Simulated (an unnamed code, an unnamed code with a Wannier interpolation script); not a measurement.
# GaS (P6_3/mmc): quasiparticle bands by Wannier interpolation

G0W0 gives levels on a mesh alone; what do the bands of GaS (P6_3/mmc) look like between the points?

Main program and level: unnamed code; LDA, Wannier functions and G0W0, plane waves, PAW.

**The experiments to reproduce.**

- Gap 3.05 eV: direct gap; 77 K; bulk crystal (earlier work) (quoted in “Vapor-liquid-solid growth of highly-mismatched semiconductor nanowires with high-fidelity van der Waals layer stacking”, 2022, arxiv:2211.03366).

- Gap 2.58 eV: indirect gap from Tauc plot; optical absorption, Tauc plot; 300 K; bulk crystal (layered crystal grown by chemical vapour transport with I2) (“Photoelectric Properties of GaS1−xSex (0 ≤ x ≤ 1) Layered Crystals”, 2024, pmc:11054839).

- Gap 2.52 eV: optical gap from photocurrent edge; photoconductivity spectroscopy; bulk crystal (thick flake, 300-350 nm, on Au electrodes) (“Growth and Liquid-Phase Exfoliation of GaSe1−xSx Crystals”, 2022, pmc:9605154).

### 1. The starting structure

It takes space group P6_3/mmc (No. 194, hexagonal). Conventional cell: a = 3.585 Å, b = 3.585 Å, c = 15.500 Å, α = 90.00°, β = 90.00°, γ = 120.00°. Nearest to Ga lie 3 S at 2.34 Å and 1 Ga at 2.48 Å. Nearest to S lie 3 Ga at 2.34 Å. Farther neighbours and most contacts between anions are not listed.

The cell and positions come from the Crystallography Open Database and are kept as given unless a step says otherwise. The default PAW set here is soft_2. Its files were made with PBE.

### 2. LDA bands

The cheap functional maps the bands first; the places of the edges decide which points the dearer methods must see.

This step: DFT, LDA, plane waves, PAW.

File input.yaml:

```yaml
crystal:
  lattice:
    - [3.585, 0.0, 0.0]
    - [-1.7925, 3.1047010726, 0.0]
    - [0.0, 0.0, 15.5]
  atoms:
    - { symbol: Ga, position: [0.3333333333, 0.6666666667, 0.17] }
    - { symbol: Ga, position: [0.6666666667, 0.3333333333, 0.67] }
    - { symbol: Ga, position: [0.3333333333, 0.6666666667, 0.33] }
    - { symbol: Ga, position: [0.6666666667, 0.3333333333, 0.83] }
    - { symbol: S, position: [0.3333333333, 0.6666666667, 0.6] }
    - { symbol: S, position: [0.6666666667, 0.3333333333, 0.1] }
    - { symbol: S, position: [0.3333333333, 0.6666666667, 0.9] }
    - { symbol: S, position: [0.6666666667, 0.3333333333, 0.4] }
kpoints:
  mp_grid: { grid: [6, 6, 2] }
  band_path:
    path:
      - [[0.0, 0.0, 0.0], [0.5, 0.0, 0.0], [0.33333333, 0.33333333, 0.0], [0.0, 0.0, 0.0], [0.0, 0.0, 0.5], [0.5, 0.0, 0.5], [0.33333333, 0.33333333, 0.5], [0.0, 0.0, 0.5]]
      - [[0.5, 0.0, 0.5], [0.5, 0.0, 0.0]]
      - [[0.33333333, 0.33333333, 0.5], [0.33333333, 0.33333333, 0.0]]
    npoints: 10
hamiltonian:
  xc: lda
scf:
  occupations: { method: fermi_dirac, width: 0.02 }
  n_extra_bands: 91
output:
  eigenvalues: true
  fatbands: true
  write_density: true
  write_potential: true
  elf: true
  volumetric_format: npy
```

On the command line:

```console
> dft run input.yaml --threads 2 --pin off --max-ram 92160MiB --backend cuda --events-out ev --progress --plain --runs-dir out --devices 1 --max-vram 13GiB  # rebuilt from the run's record
```

Numbers of over 12 decimals in the logs are rounded to 6 here.

The program printed:

```text
scf.n_extra_bands = 91 over 38 filled bands (N_el = 76.0): the run solves 129 bands
GPUs: using 1 of 1 available (devices: 1).
Engine: dft, x86_64-unknown-linux-gnu
Pseudopotentials: kind: paw
Pseudopotential: Ga, paw, valence charge 13, recommended cutoff 420 eV (normal), Ga.paw
Pseudopotential: S, paw, valence charge 6, recommended cutoff 420 eV (normal), S.paw
Functional definition: SPW92
  exchange = slater_x
  correlation = pw_c
device memory: the entry about to start is reckoned to put 4.2 GiB on a device that reports 65.1 GiB free (of which the cap on the GPU budget leaves the run 13.0 GiB)
GPU FFT provider: cuFFT
GPU libraries: cuBLAS 13.8.2, cuFFT 12.4.0, cuSOLVER 12.3.4
Crystal: 8 atoms, lattice volume = 172.520 Å³
Basis set: ecut = 420 eV, 3333 PW (Γ)
Bands: 129, of which v1, the nominal top of the filled ones, is band 38 counted from 1 (37 counted from 0)
Symmetry: 24 space group operations
Space group: P63/mmc (ITA 194), of the structure as read, at distance tolerance 5.6e-5 Å
k-points: 14 of 72
Non-local potential: Ga, projectors of the file, l = 0: 2, l = 1: 2, l = 2: 3, l = 3: 1
Non-local potential: S, projectors of the file, l = 0: 2, l = 1: 2, l = 2: 2
PAW form: soft (Blöchl's): semilocal exchange-correlation on the pseudo side does not see the compensation charge
PAW frozen core: Ga, regenerated for the run's functional, and the local potential with it (the file was generated under x = pbe(κ = 0.804, μ = 0.219515), c = pbe(β = 0.066725))
PAW frozen core: S, regenerated for the run's functional, and the local potential with it (the file was generated under x = pbe(κ = 0.804, μ = 0.219515), c = pbe(β = 0.066725))
PAW one-centre angular grid: Ga, 590 points (default); XC on 64 Gauss nodes
PAW one-centre angular grid: S, 110 points (default); XC on 64 Gauss nodes
Initial density: superposition of atomic densities (neutral atoms: chi_scale 0, normalization atom), corrected by the library's trained network
Initial wavefunctions: pseudopotential atomic-orbital guess
GPU buffer pool allocated for 62208 grid points (all kernels)
GPU transforms: local potential and band sums: pruned to the plane-wave sphere, on 24×24×108
Functional: x = slater, c = lda
SCF iter   1: F=—  HF=-18311.192861 eV  |F-HF|=—  |Δ(HF+E_count)|=         —  Δρ=7.01e-3  dr2=1.08e-1  ethr=1.77e-3  ⟨swp⟩=5.9  Hψ=9012  notcnv=0  defer=635
preconditioner: auto → Resta (q_TF=auto, 2.380 Å⁻¹)  ε∞=1.7  [insulator: Δε(μ)=1.345 eV  Ē_g=28.658 eV  σ=0.020 eV  W_gap=1.00  n_scr=52 (ndim 8)  ℏωp=24.6 eV  f_vac=0.035  D(μ)=0.00/eV (n_scr^D=0)  ε∞_Penn≈1.7]
SCF iter   2: F=—  HF=-18311.169080 eV  |F-HF|=—  |Δ(HF+E_count)|=   2.38e-2  Δρ=2.80e-3  dr2=2.16e-2  ethr=1.42e-4  ⟨swp⟩=2.0  Hψ=2131  notcnv=0  defer=1129
SCF iter   3: F=—  HF=-18311.164987 eV  |F-HF|=—  |Δ(HF+E_count)|=   4.09e-3  Δρ=1.65e-3  dr2=3.78e-3  ethr=2.84e-5  ⟨swp⟩=2.0  Hψ=813  notcnv=0  defer=1211
SCF iter   4: F=—  HF=-18311.164398 eV  |F-HF|=—  |Δ(HF+E_count)|=   5.89e-4  Δρ=8.54e-4  dr2=7.69e-4  ethr=4.97e-6  ⟨swp⟩=2.6  Hψ=1151  notcnv=0  defer=1211
SCF iter   5: F=—  HF=-18311.164195 eV  |F-HF|=—  |Δ(HF+E_count)|=   2.03e-4  Δρ=1.82e-4  dr2=5.20e-5  ethr=1.01e-6  ⟨swp⟩=2.0  Hψ=875  notcnv=0  defer=1211
SCF iter   6: F=—  HF=-18311.164269 eV  |F-HF|=—  |Δ(HF+E_count)|=   7.40e-5  Δρ=3.06e-5  dr2=1.74e-6  ethr=6.84e-8  ⟨swp⟩=2.0  Hψ=796  notcnv=0  defer=1211
SCF iter   7: F=-18311.164269 eV  HF=-18311.164269 eV  |F-HF|=3.88e-8  |Δ(HF+E_count)|=   3.74e-7  Δρ=6.41e-6  dr2=7.37e-8  ethr=1.32e-10  ⟨swp⟩=11.6  Hψ=12914  notcnv=0
SCF 1 converged in 7 iterations: F = -18311.164269 eV  dr2 = 7.37e-8
[...]
device memory: the entry about to start is reckoned to put 3.5 GiB on a device that reports 74.1 GiB free (of which the cap on the GPU budget leaves the run 13.0 GiB)
NSCF: frozen V_eff on 93 k-points
SCF converged after 7 iterations
Free energy (F): -18311.164269 eV
Harris-Foulkes:  -18311.164269 eV  (|F-HF|=3.88e-8)
Internal energy: -18311.164269 eV  (E = F + TS)
E sigma→0 (E₀):  -18311.164269 eV
Fermi energy:    6.795382 eV
--- Per-component energies (eV) ---
  E_band       = -341.417475
  E_kinetic    = 889.837849
  E_local      = -10011.436500  (includes V_loc(G=0)·N_el)
  E_nonlocal   = 1826.811412
  E_hartree    = 4608.650225
  E_xc         = -658.338447
  E_vxc        = -582.890460  (∫ρ·V_xc dr)
  E_paw        = -9928.442253  (= ΣΔE_a)
  E_vpaw       = -1681.047200  (= ΣTr[D̂ρ^β])
  E_aug_tail   = -0.000482  (compensation charges beyond the density's cutoff)
  E_ewald      = -5045.772784
  E_core_change = 7.526710  (= ΣΔE_core)
  E_smearing   = -0.000000  (= −TS)
  E_closure    = 0.000000  (closes the sum)
  Σ components = -18311.164269   (vs F -18311.164269, Δ=0.00e0)
--- Band table (eV; the first three rows and the last of 14) ---
  k-point 0: bands = [... 34 lower, 4.5822, 4.6774, 4.6774, 6.1016, 7.5013, 8.2543, 8.7303, 8.9431, ... 87 higher]
  k-point 1: bands = [... 34 lower, 4.6466, 4.6466, 5.3194, 5.3194, 7.9873, 7.9873, 8.8177, 8.8177, ... 87 higher]
  k-point 2: bands = [... 34 lower, 4.1937, 4.3327, 4.9777, 5.8834, 8.6445, 8.9383, 9.0292, 9.3215, ... 87 higher]
  k-point 13: bands = [... 34 lower, 3.5166, 3.5166, 4.2380, 4.2380, 7.9800, 7.9800, 8.9910, 8.9910, ... 87 higher]
```

Run time: 9.9 s. Hardware: 1 × NVIDIA H100 80GB HBM3 (shared by 6 runs) with 2 threads of AMD EPYC 7R13 (Zen 3), shared host; peak memory 1.1 GiB; 8.7 s of CPU time.

This step gave:

```yaml
filled_bands: 38
gap: 1.400 eV
valence_top_at: Γ
conduction_bottom_at: Γ
least_direct_gap: 1.400 eV
```

The gap is direct, at Γ.

Electronic bands along the path, in eV, zero at the top of the highest nominally filled band:

```tsv
point	band 35	band 36	band 37	band 38	band 39	band 40	band 41	band 42
Γ	-1.52	-1.42	-1.42	0.00	1.40	2.15	2.63	2.84
halfway	-2.24	-2.07	-1.04	-0.61	2.19	2.58	2.64	2.70
M	-2.60	-2.38	-2.26	-1.68	1.43	1.46	1.93	2.19
halfway	-2.71	-2.25	-2.22	-1.67	2.15	2.17	2.28	2.93
K	-2.38	-2.38	-2.00	-2.00	1.64	2.20	3.00	3.00
halfway	-2.68	-2.32	-0.98	-0.79	2.83	2.96	3.09	3.20
Γ	-1.52	-1.42	-1.42	0.00	1.40	2.15	2.63	2.84
halfway	-1.43	-1.43	-1.30	-0.26	1.58	2.09	2.65	2.80
A	-1.45	-1.45	-0.78	-0.78	1.89	1.89	2.72	2.72
halfway	-2.12	-2.12	-0.76	-0.76	2.34	2.34	2.68	2.68
L	-2.60	-2.60	-1.97	-1.97	1.63	1.63	1.86	1.86
halfway	-2.45	-2.45	-1.89	-1.89	2.16	2.16	2.56	2.56
H	-2.58	-2.58	-1.86	-1.86	1.88	1.88	2.89	2.89
halfway	-2.74	-2.74	-0.84	-0.84	2.94	2.94	3.11	3.11
A	-1.45	-1.45	-0.78	-0.78	1.89	1.89	2.72	2.72
jump to L	-2.60	-2.60	-1.97	-1.97	1.63	1.63	1.86	1.86
halfway	-2.61	-2.44	-2.18	-1.76	1.46	1.60	1.84	2.09
M	-2.60	-2.38	-2.26	-1.68	1.43	1.46	1.93	2.19
jump to H	-2.58	-2.58	-1.86	-1.86	1.88	1.88	2.89	2.89
halfway	-2.49	-2.49	-1.92	-1.92	1.70	2.09	2.94	2.94
K	-2.38	-2.38	-2.00	-2.00	1.64	2.20	3.00	3.00
```

Electrostatic potential energy in the ac plane at fractional y = 0.333, with atoms of Ga and S within 0.2 Å of it. With pseudopotentials it is smooth inside the atoms' cores, unlike the true potential.

Values in eV, 24 rows by 14 columns, each cell a mean:
```
 11  10  10  10  11  11  11  11  11  11  11  11  11  11
  8   7   6   6   7   9   9   9   9   9   9   9   9   9
  6   4   4   4   5   6   4   0  -4  -6  -5  -2   2   5
  5   7   7   7   6   2  -7 -16 -17 -16 -17 -17 -12  -2
  6   8   9   9   7   3  -5 -15 -16 -16 -16 -16 -10   0
  9   9  10   9   9   8   6   2  -1  -3  -2   1   4   7
  8   9   9   9   8   7   4  -3  -7  -9  -8  -5   1   5
  6   8   9   8   7   2  -8 -17 -17 -16 -16 -17 -13  -3
  5   6   6   6   6   3  -4 -13 -16 -17 -16 -15  -8   0
  6   4   4   4   5   6   6   5   2   1   1   4   6   7
  9   8   8   8   9   9  10  10  10  10  10  10  10  10
 11  11  11  11  11  11  11  11  11  11  11  11  11  11
 11  11  11  11  11  10  10   8   6   5   5   7   9  10
  8  10  10  10   9   6   0 -16 -24 -25 -25 -20  -7   4
  6   7   7   7   6   4  -7 -28 -29 -25 -27 -29 -17  -1
  5   3   2   2   4   5   4  -2  -9 -13 -11  -5   2   5
  5   4   3   3   5   7   8   9   9   9   9   9   8   7
  8   8   7   8   8   9   9  10  10  10  10  10  10   9
  8   7   6   7   7   8   9  10  10  10  10  10   9   9
  5   3   1   2   4   6   7   7   7   7   7   7   7   7
  5   4   4   4   5   4   1 -11 -20 -23 -21 -15  -4   3
  6   8   8   8   7   4  -8 -29 -28 -24 -26 -29 -18  -1
  9  10  10  10  10   8   4  -7 -15 -18 -17 -10   0   6
 11  11  11  11  11  11  11  10   9   9   9  10  10  11
```
Columns run along a (3.6 Å; values clipped at the 3rd and 97th percentile), rows up along c (15.5 Å). Atoms in or near the plane, at fractional coordinates: Ga at (0.67, 0.67), Ga at (0.67, 0.83), S at (0.67, 0.10), S at (0.67, 0.40).

Valence density in the ac plane at fractional y = 0.333, with atoms of Ga and S within 0.2 Å of it. It is the smooth field of the valence electrons, not physical close to the nuclei.

Ten steps, logarithmic in the rise over the least value, from '_' (0 e/Å³) to '@' (29 e/Å³), each cell a mean:
```
____________________________
__........__________________
..................::::......
............::==##@@%%++--..
__________....==##%%%%++::..
____________....::::::....__
____________..::::----::..__
__________..::++%%@@@@**--..
..............--**##**==::..
............................
____..______________________
____________________________
______________..........____
__________..::::--------::..
..______....::--::..::----::
..............::::::::::::..
____....____________________
____________________________
____________________________
__......____..............__
............::::--::--::::..
..______....::--::..::----::
____________..::::----::::..
__________________..________
```
Columns run along a (3.6 Å), rows up along c (15.5 Å). Atoms in or near the plane, at fractional coordinates: Ga at (0.67, 0.67), Ga at (0.67, 0.83), S at (0.67, 0.10), S at (0.67, 0.40).

### 3. Wannier functions (Ga:4s Ga:4p S:3p) on 12×12×4

Localised functions give a small Hamiltonian that interpolates between mesh points at no cost.

This step: maximally localised Wannier functions, LDA, plane waves, PAW.

input.yaml, the sections that differ from step 2:

```yaml
kpoints:
  mp_grid: { grid: [6, 6, 2] }
scf:
  occupations: { method: fixed }
  n_extra_bands: 91
output:
  wannier:
    kmesh: [12, 12, 4]
    projections:
      - { species: Ga, l: s, shell: 4 }
      - { species: Ga, l: p, shell: 4 }
      - { species: S, l: p, shell: 3 }
    minimise: true
    write_hr: true
    seedname: w
    conv_tol: 1.0e-07
    max_iter: 4000
    disentanglement:
      window: [-1.71, 16.25]
      frozen_window: [-1.71, 10.5]
      conv_tol: 1.0e-08
# crystal, hamiltonian: as in step 2
```

The program printed:

```text
[...]
GPUs: using 1 of 1 available (devices: 1).
[...]
GPU FFT provider: cuFFT
GPU libraries: cuBLAS 13.8.2, cuFFT 12.4.0, cuSOLVER 12.3.4
Crystal: 8 atoms, lattice volume = 172.520 Å³
Basis set: ecut = 420 eV, 3333 PW (Γ)
Bands: 129, of which v1, the nominal top of the filled ones, is band 38 counted from 1 (37 counted from 0)
Symmetry: 24 space group operations
[...]
k-points: 14 of 72
[...]
GPU buffer pool allocated for 62208 grid points (all kernels)
[...]
SCF iter   1: F=—  HF=-18311.192940 eV  |F-HF|=—  |Δ(HF+E_count)|=         —  Δρ=7.07e-3  dr2=1.11e-1  ethr=1.77e-3  ⟨swp⟩=4.7  Hψ=6236  notcnv=0  defer=1227
[...]
SCF iter   7: F=-18311.164269 eV  HF=-18311.164269 eV  |F-HF|=4.37e-8  |Δ(HF+E_count)|=   4.00e-7  Δρ=6.45e-6  dr2=6.75e-8  ethr=1.32e-10  ⟨swp⟩=13.1  Hψ=15831  notcnv=0
SCF 1 converged in 7 iterations: F = -18311.164269 eV  dr2 = 6.75e-8
[...]
NSCF: frozen V_eff on 14 k-points
the band table was solved once the SCF had ended and its energy, with any forces and stress, was formed, with the checks that follow a solve (6605 applications of the Hamiltonian). They found nothing against the state; the energy, forces and stress were not computed again (output.eigenvalues in the input reference)
[...]
the Wannier pass solved 61 of the 576 points of its mesh, and has the states at the others by symmetry: states obtained by the crystal's operations at points that were solved too leave a residual of 3.98e-13 eV (read by the count's bands and the next), within 6.67e-6 eV
SCF converged after 7 iterations
Free energy (F): -18311.164269 eV
[...]
Internal energy: -18311.164269 eV  (E = F + TS)
E sigma→0 (E₀):  -18311.164269 eV
Fermi energy:    6.101547 eV
[...]
--- Band table (eV; the first three rows and the last of 14) ---
  k-point 0: bands = [... 34 lower, 4.5822, 4.6774, 4.6774, 6.1015, 7.5013, 8.2543, 8.7303, 8.9431, ... 87 higher]
  k-point 1: bands = [... 34 lower, 4.6466, 4.6466, 5.3194, 5.3194, 7.9873, 7.9873, 8.8177, 8.8177, ... 87 higher]
  k-point 2: bands = [... 34 lower, 4.1937, 4.3326, 4.9777, 5.8834, 8.6445, 8.9383, 9.0292, 9.3215, ... 87 higher]
  k-point 13: bands = [... 34 lower, 3.5165, 3.5165, 4.2380, 4.2380, 7.9800, 7.9800, 8.9910, 8.9910, ... 87 higher]
Wannier search: line search 1 of at most 4000: gauge-dependent spread (as the search counts it) 17.5914100 Å², largest recent change 5.8e0 Å² and fall left 1.3e-2 Å² against conv_tol 1.0e-7 Å², 0 stops escaped
```

Run time: 31 s. Hardware: 1 × NVIDIA H100 80GB HBM3 (shared by 6 runs) with 2 threads; peak memory 2.3 GiB; 39 s of CPU time.

w.win, one line in 2:

```text
! dft wannier90 interface
! states of the run's bands (counted from 1): 1-61
num_wann  = 28
conv_tol = 1e-7
dis_win_min = -1.71
dis_froz_min = -1.71
dis_num_iter = 10000
guiding_centres = true

Ang
      -1.7925000000094649        3.104701072583606                      0.0
end unit_cell_cart
begin atoms_frac
Ga        0.6666666666666666       0.3333333333333333                     0.67
Ga        0.6666666666666666       0.3333333333333333                     0.83
S         0.6666666666666666       0.3333333333333333                      0.1
S         0.6666666666666666       0.3333333333333333                      0.4
```

Numbers from this step:

- gauge-invariant spread: 77.72 Å²
- diagonal spread: 0.6380 Å²
- off-diagonal spread: 8.811 Å²
- total spread: 87.17 Å²
- least projectability: 0.1300
- localisation steps: 34
- disentanglement steps: 246
- r.m.s. interpolation error: 0.001074 eV
- r.m.s. error near the gap: 0.001313 eV

Near the gap the model misses directly solved bands by 1.3 meV r.m.s. and by 12 meV at most in the window tested. This tests the starting bands, not the corrections carried with them.

Wannier functions, by row:

```tsv
function	x (Å)	y (Å)	z (Å)	spread (Å²)	nearest atom	distance (Å)
1	0.631	2.434	2.785	3.668	Ga1	0.744
2	2.424	0.67	10.54	3.668	Ga2	0.744
3	-0.631	2.434	4.965	3.668	Ga3	0.744
4	2.424	0.67	12.71	3.668	Ga4	0.744
5	0	2.07	1.865	4.359	Ga1	0.77
6	-0.631	2.434	2.785	3.668	Ga1	0.744
7	0	1.341	2.785	3.668	Ga1	0.744
8	1.792	1.035	9.615	4.359	Ga2	0.77
9	1.161	0.67	10.54	3.668	Ga2	0.744
10	1.792	1.764	10.54	3.668	Ga2	0.744
11	0	2.07	5.885	4.359	Ga3	0.77
12	0.631	2.434	4.965	3.668	Ga3	0.744
13	0	1.341	4.965	3.668	Ga3	0.744
14	1.792	1.035	13.63	4.359	Ga4	0.77
15	1.161	0.67	12.71	3.668	Ga4	0.744
16	1.792	1.764	12.71	3.668	Ga4	0.744
17	0.151	2.157	9.205	2.143	S5	0.198
18	-0.151	2.157	9.205	2.143	S5	0.198
19	0	1.896	9.205	2.143	S5	0.198
20	1.642	0.948	1.455	2.143	S6	0.198
21	1.943	0.948	1.455	2.143	S6	0.198
22	1.792	1.209	1.455	2.143	S6	0.198
23	0.151	2.157	14.04	2.143	S7	0.198
24	-0.151	2.157	14.04	2.143	S7	0.198
25	0	1.896	14.04	2.143	S7	0.198
26	1.943	0.948	6.295	2.143	S8	0.198
27	1.642	0.948	6.295	2.143	S8	0.198
28	1.792	1.209	6.295	2.143	S8	0.198
```

Frozen up to 4.40 eV; above it the model need not follow the bands. The electronic bands at the labelled points (eV, zero at the valence-band top):

```tsv
point	band 35	band 36	band 37	band 38	band 39	band 40	band 41	band 42
Γ	-1.52	-1.42	-1.42	0.00	1.40	2.15	2.63	2.84
halfway	-2.24	-2.07	-1.04	-0.61	2.19	2.58	2.64	2.70
M	-2.60	-2.38	-2.26	-1.68	1.43	1.46	1.93	2.19
halfway	-2.71	-2.25	-2.22	-1.67	2.15	2.17	2.28	2.93
K	-2.38	-2.38	-2.00	-2.00	1.64	2.20	3.00	3.00
halfway	-2.68	-2.32	-0.98	-0.79	2.83	2.96	3.09	3.20
Γ	-1.52	-1.42	-1.42	0.00	1.40	2.15	2.63	2.84
halfway	-1.43	-1.43	-1.30	-0.26	1.58	2.09	2.65	2.80
A	-1.46	-1.46	-0.78	-0.78	1.89	1.89	2.72	2.72
halfway	-2.12	-2.12	-0.76	-0.76	2.34	2.34	2.68	2.68
L	-2.60	-2.60	-1.97	-1.97	1.63	1.63	1.86	1.86
halfway	-2.45	-2.45	-1.89	-1.89	2.16	2.16	2.56	2.56
H	-2.58	-2.58	-1.86	-1.86	1.88	1.88	2.89	2.89
halfway	-2.74	-2.74	-0.84	-0.84	2.94	2.94	3.11	3.11
A	-1.46	-1.46	-0.78	-0.78	1.89	1.89	2.72	2.72
jump to L	-2.60	-2.60	-1.97	-1.97	1.63	1.63	1.86	1.86
halfway	-2.61	-2.44	-2.18	-1.76	1.46	1.60	1.84	2.09
M	-2.60	-2.38	-2.26	-1.68	1.43	1.46	1.93	2.19
jump to H	-2.58	-2.58	-1.86	-1.86	1.88	1.88	2.89	2.89
halfway	-2.49	-2.49	-1.92	-1.92	1.70	2.09	2.94	2.94
K	-2.38	-2.38	-2.00	-2.00	1.64	2.20	3.00	3.00
```

The same for Kohn-Sham, solved directly:

```tsv
point	band 35	band 36	band 37	band 38	band 39	band 40	band 41	band 42
Γ	-1.52	-1.42	-1.42	0.00	1.40	2.15	2.63	2.84
M	-2.60	-2.38	-2.26	-1.68	1.43	1.46	1.93	2.19
K	-2.38	-2.38	-2.00	-2.00	1.64	2.20	3.00	3.00
Γ	-1.52	-1.42	-1.42	0.00	1.40	2.15	2.63	2.84
A	-1.45	-1.45	-0.78	-0.78	1.89	1.89	2.72	2.72
L	-2.60	-2.60	-1.97	-1.97	1.63	1.63	1.86	1.86
H	-2.58	-2.58	-1.86	-1.86	1.88	1.88	2.89	2.89
A	-1.45	-1.45	-0.78	-0.78	1.89	1.89	2.72	2.72
L	-2.60	-2.60	-1.97	-1.97	1.63	1.63	1.86	1.86
M	-2.60	-2.38	-2.26	-1.68	1.43	1.46	1.93	2.19
H	-2.58	-2.58	-1.86	-1.86	1.88	1.88	2.89	2.89
K	-2.38	-2.38	-2.00	-2.00	1.64	2.20	3.00	3.00
```

(Continued in part 2 of 2.)

[Paths, hosts, dates, memory and timing lines, banners, echoed tables and standing remarks are left out of the program output.]

[Logs are printed without paths, hosts, clocks, repeated set-up lines and the standing remarks that a program may print on its own settings, such as how far it seeks lower states.]

[Runs of the session that timed out or met a known fault of the program may be left out.]

[Hosts, paths, dates, database ids (printed as entryN), source tags and the programs' standing remarks are cut or masked in the printed files.]
